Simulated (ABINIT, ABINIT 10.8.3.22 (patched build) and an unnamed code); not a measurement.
**Excitons of TaAgO3 (Pm-3m): kernels and approximations**

Aim: the absorption spectrum of TaAgO3 (Pm-3m) with electron-hole interaction, and what each part of the kernel does.

Calculated with ABINIT 10.8.3.22 (patched build) and the unnamed code; PBEsol and many-body steps on it, plane waves.

## (1) Starting point

Symmetry: Pm-3m, No. 221, cubic system. The conventional cell has a = 3.999 Å, b = 3.999 Å, c = 3.999 Å, α = 90.00°, β = 90.00°, γ = 90.00°. Nearest to Ta lie 6 O at 2.00 Å. Nearest to Ag lie 12 O at 2.83 Å. O has 2 Ta at 2.00 Å nearest. Farther neighbours and most contacts between anions are not listed.

The cell and positions are those that the Materials Project relaxed with its own functionals (PBE, PBE+U or r2SCAN), kept fixed. Spin-orbit coupling is left out unless a step names it.

## (2) Empty states on the mesh, 2×2×2 mesh, 60 bands

This step: ABINIT 10.8.3.22 (patched build); DFT, PBEsol, plane waves, norm-conserving pseudopotentials.

The sums over transitions need many empty states on a uniform mesh; this step solves for them.

File run.abi:

```
acell 3*1.0 Angstrom
rprim 
  3.999370000000 0.000000000000 0.000000000000
  0.000000000000 3.999370000000 0.000000000000
  0.000000000000 0.000000000000 3.999370000000
ntypat 3
znucl 73 47 8
natom 5
typat 1 2 3 3 3
xred 
  0.000000000000 0.000000000000 0.000000000000
  0.500000000000 0.500000000000 0.500000000000
  0.000000000000 0.000000000000 0.500000000000
  0.000000000000 0.500000000000 0.000000000000
  0.500000000000 0.000000000000 0.000000000000
pp_dirpath "pseudos"
pseudos "Ta.upf, Ag.upf, O.upf"
ecut 37
ngkpt 2 2 2
nshiftk 1
shiftk 0 0 0
kptopt 1
chksymbreak 0
iscf -2
irdden 1
istwfk *1
nband 60
nbdbuf 4
tolwfr 1e-09
nstep 60
prtvol 0
indata_prefix "in"
outdata_prefix "out"
tmpdata_prefix "tmp"
```

Launch:

```
abinit run.abi > log
```

Numbers of over 12 decimals in the logs are rounded to 6 here.

The program printed:

```text
.Version 10.8.3.22 of ABINIT. v10.8.2 released Aug 2026.

 Symmetries : space group Pm -3 m (#221); Bravais cP (primitive cubic)
[... echo of the input left out ...]
== DATASET  1 ==================================================================
-   mpi_nproc: 1, omp_nthreads: -1 (-1 if OMP is not activated)

--- !DatasetInfo
iteration_state: {dtset: 1, }
dimensions: {natom: 5, nkpt: 4, mband: 60, nsppol: 1, nspinor: 1, nspden: 1, mpw: 4697, }
cutoff_energies: {ecut:  37.0, pawecutdg:  -1.0, }
[...]
0.96620    0.99070    0.99070    0.99070    1.03324    1.03324    1.03324    1.09181
   1.20828    1.20828    1.20828    1.35813    1.35813    1.35813    1.40613    1.40613
   1.47445    1.47445    1.47445    1.52150
 prteigrs : prtvol=0 or 1, do not print more k-points.

== END DATASET(S) ==============================================================
================================================================================

 -outvars: echo values of variables after computation  --------
            nband          60
             nkpt           4
          spgroup         221
 [... the other variables as echoed above ...]

 Calculation completed.
```

It took 33 s on 1 MPI rank of Arm Neoverse V1, shared host; peak memory 0.08 GiB.

This step gave:

| Quantity | Value |
| --- | --- |
| gap | 1.588 eV |
| k of the valence top | 0.5, 0.5, 0 |
| k of the conduction bottom | 0, 0, 0 |
| least direct gap | 2.171 eV |
| k points computed | 4 |
| lowest point of the top converged band, above the valence top | 30.73 eV |

On this mesh the gap is 1.588 eV.

The density comes from a self-consistent run that is not shown.

## (3) Screening, 2×2×2 mesh, 56 bands, screening to 98 eV

The RPA dielectric matrix is built and inverted for each q.

This step: RPA screening on PBEsol, plane waves, norm-conserving pseudopotentials.

run.abi: that of step 2 with these lines changed.

```diff
@@ -23,10 +23,11 @@
 chksymbreak 0
-iscf -2
-irdden 1
 istwfk *1
-nband 60
-nbdbuf 4
-tolwfr 1e-09
-nstep 60
-prtvol 0
+occopt 1
+irdwfk 1
+optdriver 3
+nband 56
+ecuteps 3.6
+inclvkb 2
+awtr 1
+symchi 1
 indata_prefix "in"
```

Launch:

```
abinit run.abi > log
```

The program printed:

```text
.Version 10.8.3.22 of ABINIT. v10.8.2 released Aug 2026.

 Symmetries : space group Pm -3 m (#221); Bravais cP (primitive cubic)
[... echo of the input left out ...]
== DATASET  1 ==================================================================
-   mpi_nproc: 1, omp_nthreads: -1 (-1 if OMP is not activated)

--- !DatasetInfo
iteration_state: {dtset: 1, }
dimensions: {natom: 5, nkpt: 4, mband: 56, nsppol: 1, nspinor: 1, nspden: 1, mpw: 4697, }
cutoff_energies: {ecut:  37.0, pawecutdg:  -1.0, }
[...]
--------------------------------------------------------------------------------
[... chi0 elements left out ...]
 For q-point:  0.000010 0.000020 0.000030
  dielectric constant =  11.7078
  dielectric constant without local fields =  12.1325

  Average fulfillment of the sum rule on Im[epsilon] for q-point    1 :     28.42  [%]
[... wings left out ...]
  q-point number  2        q = ( 0.500000, 0.000000, 0.000000) [r.l.u.]
--------------------------------------------------------------------------------
[... chi0 elements left out ...]
  Average fulfillment of the sum rule on Im[epsilon] for q-point    2 :     39.18  [%]

 [... 2 further q-points ...]
```

Wall time 18 s (1 MPI rank); peak memory 0.24 GiB.

This step gave:

| Property | Result |
| --- | --- |
| ε∞ with local fields, on this mesh, along the program's q direction | 11.71 |
| the same without local fields | 12.13 |
| plasma frequency | 32.83 eV |
| plane waves in the screening matrix | 147 |

Local fields lower ε∞ by 4 %. On a Γ-centred mesh this coarse the value itself is usually too large, while a short band sum pulls it down.

## (4) Self-energy, 2×2×2 mesh, 56 bands, screening to 98 eV

The self-energy is evaluated for the states that the input lists, and the levels follow from it, in one-shot runs by the linearised quasiparticle equation.

This step: G0W0 on PBEsol, plane waves, norm-conserving pseudopotentials.

run.abi: that of step 3 with these lines changed.

```diff
@@ -26,8 +26,19 @@
 irdwfk 1
-optdriver 3
+optdriver 4
 nband 56
+gwcalctyp 0
+ecutsigx 37
+symsigma 1
+nkptgw 3
+kptgw 
+  0.5000000000 0.5000000000 0.0000000000
+  0.0000000000 0.0000000000 0.0000000000
+  0.5000000000 0.0000000000 0.0000000000
+bdgw 
+  23 27
+  23 29
+  24 28
 ecuteps 3.6
-inclvkb 2
-awtr 1
-symchi 1
+irdscr 1
+ppmodel 1
 indata_prefix "in"
```

Launch:

```
abinit run.abi > log
```

The program printed:

```text
.Version 10.8.3.22 of ABINIT. v10.8.2 released Aug 2026.

 Symmetries : space group Pm -3 m (#221); Bravais cP (primitive cubic)
[... echo of the input left out ...]
== DATASET  1 ==================================================================
-   mpi_nproc: 1, omp_nthreads: -1 (-1 if OMP is not activated)

--- !DatasetInfo
iteration_state: {dtset: 1, }
dimensions: {natom: 5, nkpt: 4, mband: 56, nsppol: 1, nspinor: 1, nspden: 1, mpw: 4697, }
cutoff_energies: {ecut:  37.0, pawecutdg:  -1.0, }
[...]
Band     E0 <VxcDFT>   SigX SigC(E0)      Z dSigC/dE  Sig(E)    E-E0       E
[...]
27  10.688 -17.776 -11.640  -3.620   0.799  -0.252 -15.766   2.010  12.698
       28  10.688 -17.776 -11.640  -3.620   0.799  -0.252 -15.766   2.010  12.698

== END DATASET(S) ==============================================================
================================================================================

 -outvars: echo values of variables after computation  --------
           etotal      0.0000000000E+00
            nband          56
             nkpt           4
          spgroup         221
 [... the other variables as echoed above ...]

 Calculation completed.
```

Run time: 12 s. Hardware: 1 MPI rank; peak memory 0.28 GiB.

This step gave:

```
G0W0 gap on the points computed              : 2.345 eV
starting gap on the mesh                     : 1.588 eV
k of the valence top                         : 0.5, 0.5, 0
k of the conduction bottom                   : 0, 0, 0
least direct G0W0 gap on the computed points : 3.463 eV
```

The gap on the mesh goes from 1.59 eV to 2.34 eV, a correction of +0.76 eV.

The gap opens by 0.757 eV; the next steps shift the empty bands rigidly by 0.757 eV. The least direct G0W0 gap is 3.463 eV, so this shift leaves the direct transitions −0.53 eV off.

## (5) Excitons

Optical absorption needs the electron-hole interaction, solved here in a basis of vertical transitions on the mesh.

This step: Bethe-Salpeter equation on PBEsol with a scissors shift, plane waves, norm-conserving pseudopotentials.

run.abi: that of step 4 with these lines changed.

```diff
@@ -26,19 +26,17 @@
 irdwfk 1
-optdriver 4
-nband 56
-gwcalctyp 0
-ecutsigx 37
-symsigma 1
-nkptgw 3
-kptgw 
-  0.5000000000 0.5000000000 0.0000000000
-  0.0000000000 0.0000000000 0.0000000000
-  0.5000000000 0.0000000000 0.0000000000
-bdgw 
-  23 27
-  23 29
-  24 28
+optdriver 99
+bs_calctype 1
+mbpt_sciss 0.757 eV
+bs_loband 12
+nband 31
+bs_exchange_term 1
+bs_coulomb_term 11
+bs_coupling 0
+bs_algorithm 1
+bs_freq_mesh 0 9 0.05 eV
+zcut 0.15 eV
 ecuteps 3.6
+ecutwfn 18.5
+inclvkb 2
 irdscr 1
-ppmodel 1
 indata_prefix "in"
```

Launch:

```
abinit run.abi > log
```

The program printed:

```text
.Version 10.8.3.22 of ABINIT. v10.8.2 released Aug 2026.

 Symmetries : space group Pm -3 m (#221); Bravais cP (primitive cubic)
[... echo of the input left out ...]
== DATASET  1 ==================================================================
-   mpi_nproc: 1, omp_nthreads: -1 (-1 if OMP is not activated)

--- !DatasetInfo
iteration_state: {dtset: 1, }
dimensions: {natom: 5, nkpt: 4, mband: 31, nsppol: 1, nspinor: 1, nspden: 1, mpw: 1654, }
cutoff_energies: {ecut:  18.5, pawecutdg:  -1.0, }
electrons: {nelect:   5.00000000E+01, charge:   0.00000000E+00, occopt:   1.00000000E+00, tsmear:   1.00000000E-02, }

 Exciton: Calculation of dielectric properties by solving the Bethe-Salpeter equation
 in frequency domain and reciprocal space on a transitions basis set.
 Based on a program developed by L. Reining, V. Olevano, F. Sottile,
 S. Albrecht, and G. Onida. Incorporated in ABINIT by M. Giantomassi.

.Using double precision arithmetic ; gwpc =  8

[... cell and pseudopotentials left out ...]
--------------------------------------------------------------------------------

 ==== K-mesh for the wavefunctions ====
 Number of points in the irreducible wedge :     4
[... list of points left out ...]
 Together with 48 symmetry operations and time-reversal symmetry
 yields     8 points in the full Brillouin Zone.

 ==== Q-mesh for the screening function ====
 Number of points in the irreducible wedge :     4
[... list of points left out ...]
 Together with 48 symmetry operations and time-reversal symmetry
 yields     8 points in the full Brillouin Zone.

 vcoul_init : cutoff-mode = AUXILIARY_FUNCTION
 q-points for optical limit:   1
     1)      0.000010    0.000020    0.000030
 setmesh: FFT mesh size selected  =    24x   24x   24
          total number of points  =        13824

 ==== Fundamental parameters for the solution of the Bethe-Salpeter equation: ====
 Algorithm: Direct diagonalization.
 Dimension of the v, W matrices,  npweps  = 147
 Cutoff for the wavefunctions,    npwwfn  = 1647
 Number of k-points in the IBZ,   nkibz   = 4
 Highest empty band included,     nband   = 31
 === Spin UP ===
 Number of resonant transitions          672
 Lowest occupied state                   12
 Highest occupied state                  25
 Lowest unoccupied state                 26
 Highest unoccupied state                31
 Minimum frequency [eV]           Emin    =   0.00
 Maximum frequency [eV]           Emax    =   9.00
 Frequency step [eV]              dE      =   0.05
 Lorentzian broadening [eV]       eta     =   0.15
 RPA L0 with KS energies and KS wavefunctions
 Scissors operator energy [eV] =          0.76
 Local fields effects (v term) included
 Excitonic effects (W term) included
 Full W_GG' included
 W is read from an external SCR file
 Resonant-only calculation (Hermitian case)

 Calculating epsilon_Macro(q-->0,w), along the following directions:
 q = (  1.202848  0.000000  0.000000) [r.l.u.]
 q = (  0.000000  1.202848  0.000000) [r.l.u.]
 q = (  0.000000  0.000000  1.202848) [r.l.u.]
 q = (  1.202848  0.000000  0.000000) [r.l.u.]
 q = (  0.000000  1.202848  0.000000) [r.l.u.]
 q = (  0.000000  0.000000  1.202848) [r.l.u.]
 Number of electrons calculated from density =   49.9454; Expected =   50.0000
 average of density, n =  0.115698
 r_s =    1.2731
 omega_plasma =   32.8109 [eV]

. Writing resonant excitonic Hamiltonian on file out_BSR; file size=   0.00 [Gb].
 Direct diagonalization of the resonant excitonic Hamiltonian, Matrix size= 672
. Using LAPACK sequential version.
 Excitonic eigenvalues in eV up to n=   32
   2.52913   2.53124   2.53125   2.54259   2.54261   2.54486   2.59139   2.59139
   2.61356   3.12845   3.12854   3.12865   3.34340   3.34343   3.34546   3.36055
   3.36081   3.36088   3.46666   3.46667   3.46699   3.47570   3.47572   3.48639
   3.48661   3.48663   3.60484   3.60484   3.61427   3.80041   3.80042   3.82566

 First excitonic eigenvalue=    2.53 [eV]
 Last  excitonic eigenvalue=   16.37 [eV]

 GW  direct gap       2.93  0.00 [eV]
 EXC direct gap       2.53  0.00 [eV]
 EXC binding energy   0.40  0.00 [eV]

 Excitonic eigenvalues up to the GW energy gap [eV]
  1 (  2.53  0.00)
  2 (  2.53  0.00)
  3 (  2.53  0.00)
  4 (  2.54  0.00)
  5 (  2.54  0.00)
  6 (  2.54  0.00)
  7 (  2.59  0.00)
  8 (  2.59  0.00)
  9 (  2.61  0.00)

 Macroscopic dielectric function:
 omega [eV] <KS_RPA_nlf>  <GW_RPA_nlf>  <BSE>
   0.0000  10.9912   0.0000   9.1733   0.0000  10.8270   0.0000
   0.0500  10.9939   0.0163   9.1746   0.0076  10.8292   0.0135
   0.1000  11.0019   0.0327   9.1784   0.0153  10.8359   0.0270
   0.1500  11.0154   0.0493   9.1847   0.0230  10.8470   0.0406
   0.2000  11.0343   0.0661   9.1936   0.0308  10.8627   0.0544
   0.2500  11.0588   0.0832   9.2051   0.0386  10.8829   0.0684
   0.3000  11.0890   0.1007   9.2192   0.0466  10.9078   0.0826
   0.3500  11.1250   0.1188   9.2359   0.0547  10.9374   0.0972
   0.4000  11.1670   0.1374   9.2554   0.0629  10.9718   0.1121
   0.4500  11.2152   0.1568   9.2775   0.0713  11.0112   0.1275

 Writing KS-RPA macroscopic dielectric function without local fields to file: out_RPA_NLF_MDF
 Writing GW-RPA macroscopic dielectric function without local fields to file: out_GW_NLF_MDF
 Writing EXC Macroscopic dielectric function to file: out_EXC_MDF

== END DATASET(S) ==============================================================
================================================================================

 -outvars: echo values of variables after computation  --------
           etotal      0.0000000000E+00
            nband          31
             nkpt           4
          spgroup         221
 [... the other variables as echoed above ...]

 Calculation completed.
```

Wall time 43 s (1 MPI rank); peak memory 0.1 GiB.

Numbers from this step:

```
direct gap of the transition levels                            : 2.928 eV
transitions in the window                                      : 672
first strong exciton (over a fiftieth of the strongest listed) : 2.543 eV
lowest state                                                   : 2.529 eV
binding of the lowest state below the direct gap               : 0.3993 eV
Coulomb term of one mesh cell                                  : 0.4367 eV
```

The binding is 0.91 times the screened Coulomb term of one mesh cell (0.44 eV), so it is not shown settled.

The lowest state lies at 2.529 eV, 0.399 eV under the direct gap.

Lines within 3 meV are set at the lowest of them, and the highest group, which the list may cut short, is left out. Exciton lines, with heights relative to the strongest:

| position (eV) | lines merged | oscillator strength, relative |
| --- | --- | --- |
| 2.529 | 3 | 0.9 |
| 2.543 | 3 | 100 |
| 2.591 | 2 | 0.1 |
| 2.614 | 1 | 0.0 |
| 3.128 | 3 | 46 |
| 3.343 | 3 | 0.0 |

The ε₂ has structure finer than the step of the table below, so its rows give means over 0.2 eV, whole bins alone (the curve runs from 0 to 9 eV). Peaks (eV: height): BSE 2.55: 32.0, 3.15: 17.8, 5.50: 10.6, 6.50: 10.3, 7.45: 26.0; no electron-hole interaction 2.95: 22.3, 3.45: 14.6, 4.30: 22.7, 6.00: 9.61, 6.95: 9.06, 8.25: 15.2, 8.70: 15.9; Kohn-Sham, no shift 2.15: 22.2, 2.70: 14.6, 3.50: 22.6, 5.25: 9.54, 6.20: 9.00, 7.50: 15.2, 7.95: 15.9.

Mean over the three Cartesian directions of q; broadening 0.15 eV; transition window only. Limits: finite bands, cutoff and mesh; d shell near the gap, gap tends to lie low; no spin-orbit coupling; coarse k mesh; exciton not shown settled in the k mesh. ε₂ against photon energy; means over each step:

| photon energy (eV) | BSE | no electron-hole interaction | Kohn-Sham, no shift |
| --- | --- | --- | --- |
| 0.2 | 0.0546 | 0.0308 | 0.0663 |
| 0.4 | 0.112 | 0.0630 | 0.138 |
| 0.6 | 0.178 | 0.0980 | 0.222 |
| 0.8 | 0.256 | 0.138 | 0.327 |
| 1.0 | 0.354 | 0.185 | 0.472 |
| 1.2 | 0.487 | 0.242 | 0.690 |
| 1.4 | 0.680 | 0.317 | 1.06 |
| 1.6 | 0.985 | 0.419 | 1.80 |
| 1.8 | 1.53 | 0.568 | 3.73 |
| 2.0 | 2.67 | 0.802 | 10.9 |
| 2.2 | 5.86 | 1.22 | 19.7 |
| 2.4 | 18.0 | 2.10 | 10.1 |
| 2.6 | 26.5 | 4.58 | 11.3 |
| 2.8 | 11.9 | 13.9 | 11.4 |
| 3.0 | 12.9 | 18.2 | 7.28 |
| 3.2 | 15.5 | 9.24 | 12.4 |
| 3.4 | 13.6 | 12.5 | 18.6 |
| 3.6 | 11.9 | 9.99 | 18.2 |
| 3.8 | 11.9 | 7.63 | 6.67 |
| 4.0 | 9.20 | 14.1 | 3.05 |
| 4.2 | 3.63 | 19.9 | 2.10 |
| 4.4 | 2.09 | 15.4 | 2.16 |
| 4.6 | 1.75 | 5.43 | 3.77 |
| 4.8 | 2.10 | 2.74 | 5.78 |
| 5.0 | 4.07 | 2.04 | 5.60 |
| 5.2 | 7.15 | 2.34 | 8.51 |
| 5.4 | 9.29 | 4.33 | 5.29 |
| 5.6 | 7.38 | 5.87 | 2.48 |
| 5.8 | 3.13 | 5.90 | 2.38 |
| 6.0 | 2.29 | 8.63 | 4.59 |
| 6.2 | 3.10 | 4.31 | 8.03 |
| 6.4 | 7.22 | 2.32 | 4.11 |
| 6.6 | 8.57 | 2.60 | 2.72 |
| 6.8 | 5.88 | 5.59 | 3.19 |
| 7.0 | 6.58 | 7.56 | 4.85 |
| 7.2 | 10.7 | 3.54 | 5.75 |
| 7.4 | 22.6 | 2.68 | 12.2 |
| 7.6 | 15.9 | 3.60 | 12.3 |
| 7.8 | 8.13 | 4.91 | 10.8 |
| 8.0 | 5.27 | 6.65 | 14.0 |
| 8.2 | 5.05 | 13.5 | 7.63 |
| 8.4 | 4.36 | 11.1 | 4.52 |
| 8.6 | 2.97 | 12.1 | 3.32 |
| 8.8 | 2.91 | 12.8 | 2.84 |

(Part 1 of 3 ends here.)

[Paths, hosts, dates, memory and timing lines, banners, echoed tables and standing remarks are left out of the program output.]

[Logs are printed without paths, hosts, clocks, repeated set-up lines and the standing remarks that a program may print on its own settings, such as how far it seeks lower states.]

[Runs of the session that timed out or met a known fault of the program may be left out.]

[Hosts, paths, dates, database ids (printed as entryN), source tags and the programs' standing remarks are cut or masked in the printed files.]

[G0W0 gaps are taken among the corrected bands and points alone; a level outside them can change the order at an edge.]

[Where the unnamed code stands beside ABINIT at settings called matched, ABINIT's density can come from a denser mesh and the files from another edition; pairs whose starting gaps differed by over 0.03 eV were left out, so agreement reads better than it is.]
